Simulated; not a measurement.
# Meshes and cutoff for the phonons of BaO (Fm-3m), part 4 of 4

How do the frequencies of BaO (Fm-3m) move with q mesh, k mesh and cutoff?

DFT LDA, scalar-relativistic, plane waves, PAW.

So far. Step 11 (Another k mesh, q mesh 2×2×2): The highest optical mode at the zone centre (no LO-TO term) is 85.9 cm⁻¹, +0.0 cm⁻¹ against the base run. Step 12 (Another k mesh, k-mesh 12×12×12, q mesh 2×2×2): The highest optical mode at the zone centre (no LO-TO term) is 86.0 cm⁻¹, +0.0 cm⁻¹ against the base run. The relaxed cell has a = 5.434 Å (conventional setting).

The database entry behind the starting cell differs from later determinations by our own check (about 0.7 % short), so it need not match the best structure at ambient conditions.

## (16) Another cutoff, cutoff 290 eV, q mesh 2×2×2

The cutoff is set to 290 eV on a small fixed q mesh.

input.yaml

```yaml
crystal:
  lattice:
    - [0.0, 2.7170090071, 2.7170090071]
    - [2.7170090071, 0.0, 2.7170090071]
    - [2.7170090071, 2.7170090071, 0.0]
  atoms:
    - { symbol: Ba, position: [0.0, 0.0, 0.0] }
    - { symbol: O, position: [0.5, 0.5, 0.5] }
kpoints:
  mp_grid: { grid: [8, 8, 8] }
hamiltonian:
  xc: lda
scf:
  occupations: { method: fixed }
output:
  eigenvalues: true
phonons:
  method: dfpt
  qmesh: [2, 2, 2]
  temperatures: { t_max: 1000, t_step: 50 }
  qpath:
    path:
      - [[0.0, 0.0, 0.0], [0.5, 0.0, 0.5], [0.625, 0.25, 0.625]]
      - [[0.375, 0.375, 0.75], [0.0, 0.0, 0.0], [0.5, 0.5, 0.5], [0.5, 0.25, 0.75], [0.5, 0.0, 0.5]]
    npoints: 10
basis:
  ecutwfc: 290
```

On the command line:

```console
$ dft run input.yaml --threads 4 --pin off --max-ram 7168MiB --backend cpu --events-out ev --progress --plain --runs-dir out
```

Numbers of over 12 decimals in the logs are rounded to 6 here.

The log of the run:

```text
[...]
Crystal: 2 atoms, lattice volume = 40.115 Å³
Basis set: ecut = 290 eV, 459 PW (Γ), exchange–correlation on 48×48×48 points (8 copies of the dense FFT grid, shifted against one another)
Bands: 12, of which v1, the nominal top of the filled ones, is band 8 counted from 1 (7 counted from 0)
Symmetry: 48 space group operations
k-points: 29 of 512
[...]
SCF iter   1: F=—  HF=-6336.978660 eV  |F-HF|=—  |Δ(HF+E_count)|=         —  Δρ=2.93e-2  dr2=2.49e-1  ethr=1.77e-3  ⟨swp⟩=5.1  Hψ=1996  notcnv=0  defer=36
[...]
SCF iter   9: F=-6336.923016 eV  HF=-6336.923016 eV  |F-HF|=4.55e-12  |Δ(HF+E_count)|=  1.91e-11  Δρ=2.15e-8  dr2=1.39e-13  ethr=1.00e-12  ⟨swp⟩=8.1  Hψ=2453  notcnv=0
SCF 1 converged in 9 iterations: F = -6336.923016 eV  dr2 = 1.39e-13
[...]
k-points: 59 of 512 (irreducible under 8 space group operations, time reversal used)
[...]
SCF iter   5: F=-6336.923016 eV  HF=-6336.923016 eV  |F-HF|=8.91e-11  |Δ(HF+E_count)|=  4.64e-11  Δρ=5.01e-7  dr2=9.46e-11  ethr=1.00e-12  ⟨swp⟩=4.4  Hψ=4031  notcnv=0
SCF 2 converged in 5 iterations: F = -6336.923016 eV  dr2 = 9.46e-11
[...]
SCF converged after 9 iterations
Free energy (F): -6336.923016 eV
[...]
Internal energy: -6336.923016 eV  (E = F + TS)
E sigma→0 (E₀):  -6336.923016 eV
Fermi energy:    9.043105 eV
[...]
--- Band table (eV; the first three rows and the last of 29) ---
  k-point 0: bands = [... 4 lower, -1.0876, 8.3805, 8.3805, 8.3805, 12.5927, 13.6510, 13.6510, 13.6510]
  k-point 1: bands = [... 4 lower, -1.1068, 8.0233, 8.1896, 8.1896, 13.2196, 13.4454, 13.9342, 13.9342]
  k-point 2: bands = [... 4 lower, -1.1550, 7.3992, 7.7435, 7.7435, 13.2471, 14.7095, 14.7095, 14.8792]
  k-point 28: bands = [... 4 lower, -1.1547, 7.3881, 8.7488, 8.7488, 13.4016, 13.4016, 16.1446, 18.5490]
[...]
ASR residual: 2.529e-5 → 0.000e0 eV/Å²; symmetrization residual: 9.336e-7 eV/Å²
  ASR residual per site (eV/Å²): 1.25e-5 2.53e-5
  Γ frequencies (cm⁻¹): 0.00 0.00 0.00 117.42 117.42 117.42
[...]
ε∞ (high-frequency dielectric tensor):
        4.287333    -0.000000    -0.000000
        0.000000     4.287333    -0.000000
        0.000000     0.000000     4.287333
[...]
Born effective charges Z* (e; rows j = field, columns β = displacement):
    site 0:
         2.79795    0.00000   -0.00000
         0.00000    2.79795    0.00000
         0.00000   -0.00000    2.79795
    site 1:
        -2.79795   -0.00000    0.00000
        -0.00000   -2.79795   -0.00000
         0.00000    0.00000   -2.79795
  Z* charge neutrality: 3.381e-5 e pre-enforcement
[...]
optical modes at Γ without the LO–TO term, one row a degenerate level:
      ω (cm⁻¹)  modes    IR ((D/Å)²/amu)
        117.42      3            37.8120
  optical modes at Γ + LO–TO along q̂ = [1.0000, 0.0000, 0.0000]:
      ω (cm⁻¹)  modes    IR ((D/Å)²/amu)
        117.42      2            25.2080
        412.42      1            12.6040
  optical modes at Γ + LO–TO along q̂ = [0.0000, 1.0000, 0.0000]:
      ω (cm⁻¹)  modes    IR ((D/Å)²/amu)
        117.42      2            25.2080
        412.42      1            12.6040
  optical modes at Γ + LO–TO along q̂ = [0.0000, 0.0000, 1.0000]:
      ω (cm⁻¹)  modes    IR ((D/Å)²/amu)
        117.42      2            25.2080
        412.42      1            12.6040
--- Phonons (arbitrary-q DFPT): 3 irreducible q on the 2×2×2 mesh ---
[...]
interpolated dispersion: 63 rows × 6 modes
[...]
```

It took 10 s on 4 threads of Arm Neoverse V1, shared host; peak memory 0.37 GiB; 34 s of CPU time.

The run finished; it serves as a test, and its numbers are not taken as the result.

## (17) Another cutoff, cutoff 360 eV, q mesh 2×2×2

The cutoff is set to 360 eV on a small fixed q mesh.

input.yaml: that of step 16 with these lines changed.

```diff
@@ -26,2 +26,2 @@
 basis:
-  ecutwfc: 290
+  ecutwfc: 360
```

The log of the run:

```text
[...]
Crystal: 2 atoms, lattice volume = 40.115 Å³
Basis set: ecut = 360 eV, 609 PW (Γ), exchange–correlation on 48×48×48 points (8 copies of the dense FFT grid, shifted against one another)
Bands: 12, of which v1, the nominal top of the filled ones, is band 8 counted from 1 (7 counted from 0)
Symmetry: 48 space group operations
k-points: 29 of 512
[...]
optical modes at Γ + LO–TO along q̂ = [0.0000, 1.0000, 0.0000]:
      ω (cm⁻¹)  modes    IR ((D/Å)²/amu)
         89.14      2            25.2237
        405.68      1            12.6119
  optical modes at Γ + LO–TO along q̂ = [0.0000, 0.0000, 1.0000]:
      ω (cm⁻¹)  modes    IR ((D/Å)²/amu)
         89.14      2            25.2237
        405.68      1            12.6119
--- Phonons (arbitrary-q DFPT): 3 irreducible q on the 2×2×2 mesh ---
[...]
interpolated dispersion: 63 rows × 6 modes
[...]
[key lines of the parts left out:]
SCF converged after 8 iterations
Free energy (F): -6337.529173 eV
Fermi energy:    9.009897 eV
```

Elapsed: 11 s, on 4 threads; peak memory 0.34 GiB; 39 s of CPU time.

Frequencies (cm⁻¹) solved at each irreducible wavevector; negative means imaginary. Frequencies by wavevector, by row:

```
q in reciprocal lattice units  star  mode 1  mode 2  mode 3  mode 4  mode 5  mode 6
                        0 0 0     1       0       0       0    89.1    89.1    89.1
                     0 0 -0.5     4    62.4    62.4   162.7   223.8   223.8     390
                  0 -0.5 -0.5     3      72      72   118.9   118.9   132.1   154.2
```

The highest optical mode at the zone centre (no LO-TO term) is 89.1 cm⁻¹, +3.2 cm⁻¹ against the base run.

## (18) Another cutoff, cutoff 550 eV, q mesh 2×2×2

The cutoff is set to 550 eV on a small fixed q mesh.

input.yaml: that of step 17 with these lines changed.

```diff
@@ -26,2 +26,2 @@
 basis:
-  ecutwfc: 360
+  ecutwfc: 550
```

The log of the run:

```text
[...]
Crystal: 2 atoms, lattice volume = 40.115 Å³
Basis set: ecut = 550 eV, 1211 PW (Γ), exchange–correlation on 60×60×60 points (8 copies of the dense FFT grid, shifted against one another)
Bands: 12, of which v1, the nominal top of the filled ones, is band 8 counted from 1 (7 counted from 0)
Symmetry: 48 space group operations
k-points: 29 of 512
[...]
optical modes at Γ + LO–TO along q̂ = [0.0000, 1.0000, 0.0000]:
      ω (cm⁻¹)  modes    IR ((D/Å)²/amu)
         86.14      2            25.2118
        404.95      1            12.6059
  optical modes at Γ + LO–TO along q̂ = [0.0000, 0.0000, 1.0000]:
      ω (cm⁻¹)  modes    IR ((D/Å)²/amu)
         86.14      2            25.2118
        404.95      1            12.6059
--- Phonons (arbitrary-q DFPT): 3 irreducible q on the 2×2×2 mesh ---
[...]
interpolated dispersion: 63 rows × 6 modes
[...]
[key lines of the parts left out:]
SCF converged after 8 iterations
Free energy (F): -6337.610272 eV
Fermi energy:    9.015207 eV
```

The job ended after 18 s (4 threads; peak memory 0.48 GiB).

The highest optical mode at the zone centre (no LO-TO term) is 86.1 cm⁻¹, +0.2 cm⁻¹ against the base run.

## (19) What came out

| Quantity | Value |
| --- | --- |
| mean frequency, q mesh 2×2×2 | 158 cm⁻¹ |
| mean frequency, q mesh 3×3×3 | 158 cm⁻¹ |
| mean frequency, q mesh 6×6×6 | 158 cm⁻¹ |
| highest optical mode at the zone centre (no LO-TO term), k-mesh 2×2×2 | -315 cm⁻¹ |
| highest optical mode at the zone centre (no LO-TO term), k-mesh 4×4×4 | 67.4 cm⁻¹ |
| highest optical mode at the zone centre (no LO-TO term), k-mesh 6×6×6 | 85.1 cm⁻¹ |
| highest optical mode at the zone centre (no LO-TO term), k-mesh 8×8×8 | 85.9 cm⁻¹ |
| highest optical mode at the zone centre (no LO-TO term), k-mesh 12×12×12 | 86.0 cm⁻¹ |
| highest optical mode at the zone centre (no LO-TO term), cutoff 170 eV | -146 cm⁻¹ |
| highest optical mode at the zone centre (no LO-TO term), cutoff 230 eV | -78.0 cm⁻¹ |
| highest optical mode at the zone centre (no LO-TO term), cutoff 290 eV | 117 cm⁻¹ |
| highest optical mode at the zone centre (no LO-TO term), cutoff 360 eV | 89.1 cm⁻¹ |
| highest optical mode at the zone centre (no LO-TO term), cutoff 550 eV | 86.1 cm⁻¹ |

Over the whole q mesh series, coarse runs included, the mean frequency runs from 157.5 to 158.1 cm⁻¹; from 2×2×2 on it stays within 0.6 cm⁻¹ of the finest run (6×6×6), against a tolerance of 1.6. The k mesh changes along this series too, so part of the change is its. Over the whole k mesh series, coarse runs included, the lowest mode on the q mesh (acoustic modes at Γ apart) runs from -326.4 to 61.9 cm⁻¹; from 6×6×6 on all solved modes stay within 0.9 cm⁻¹ of the finest run (12×12×12), against a tolerance of 3.9. Over the whole cutoff series, coarse runs included, the lowest mode on the q mesh (acoustic modes at Γ apart) runs from -146.5 to 66.6 cm⁻¹; from 360 eV on all solved modes stay within 3.0 cm⁻¹ of the finest run (550 eV), against a tolerance of 3.9. All runs share the cell relaxed at the base settings, which is not exactly at rest under another k mesh or cutoff. Spin-orbit coupling is left out, which can matter for the heavy elements here. These are harmonic frequencies at zero temperature: anharmonic shifts, linewidths and thermal expansion are left out.

[Logs are printed without paths, hosts, clocks, repeated set-up lines and the standing remarks that a program may print on its own settings, such as how far it seeks lower states.]

[Hosts, paths, dates, database ids (printed as entryN), source tags and the programs' standing remarks are cut or masked in the printed files.]
